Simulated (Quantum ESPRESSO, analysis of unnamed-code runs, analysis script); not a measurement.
# Calculated records

**Where V_O puts its levels in Al2O3 (R-3c) (Quantum ESPRESSO)**

The cell holds 79 atoms: 32 Al and 47 O. Its edges and angles: a = 10.292 Å, b = 10.292 Å, c = 10.292 Å, α = 55.4°, β = 55.4°, γ = 55.4°. It derives from Al2O3 (space group R-3c). Nearest the centre at fractional (0.625, 0.278, 0.472): Al2 at 1.97 Å, Al41 at 1.97 Å, Al53 at 2.08 Å, Al52 at 2.08 Å, O16 at 2.47 Å, O79 at 2.47 Å, O18 at 2.60 Å, O57 at 2.60 Å. The cell carries charge +1.

| Quantity | Value |
| --- | --- |
| method | Quantum ESPRESSO plane-wave DFT, PBEsol, GBRV 1.5 PBEsol potentials; relaxation of all atoms of a defect supercell at fixed charge in a uniform background (and 2 further levels or steps) |
| program | Quantum ESPRESSO 7.5 and analysis script |
| settings of one run | k points one point (1/4, 1/4, 1/4), cutoff 544.228 eV, 193 bands, potential files Al: al_pbesol_v1.uspp.F.UPF, O: o_pbesol_v1.2.uspp.F.UPF, valence Al: 3.0, O: 6.0 e, potential kinds Al: us, O: us, pp set GBRV 1.5 PBEsol, ecut scale 0.9, cell from relaxed with Quantum ESPRESSO at this level in an earlier run |
| cost | 3 runs, 7.1 min in all on 8 MPI ranks of Arm Neoverse V1, shared host (the runs of this entry) |
| notes | The cell carries charge +1 in a uniform background. The program’s warnings: the system is metallic, specify occupations. What this leaves open: one k-point off the zone centre stands for the whole zone; PBEsol makes the gap too small and tends to spread out bound carriers. |
| gap of the host | 5.99 eV |
| level (plus 2/plus 1) | 2.37 eV above the valence top |
| level (plus 1/0) | 2.76 eV above the valence top |
| formation energy at charge plus 2, Fermi level at the valence top, the exchanged atoms from their elements | 1.69 eV |
| formation energy at charge plus 1, Fermi level at the valence top, the exchanged atoms from their elements | 4.06 eV |
| formation energy at charge 0, Fermi level at the valence top, the exchanged atoms from their elements | 6.82 eV |

With Quantum ESPRESSO, V_O has (+2/+1) at 2.37 and (+1/0) at 2.76 eV above the valence top, in a gap of 5.99 eV (charges 0 to +2 were run). The largest correction, 0.501 eV at charge +2, is 0.908 eV from the point charge and -0.408 eV from the shift.

[Hosts, paths, dates, database ids (printed as entryN), source tags and the programs' standing remarks are cut or masked in the printed files.]
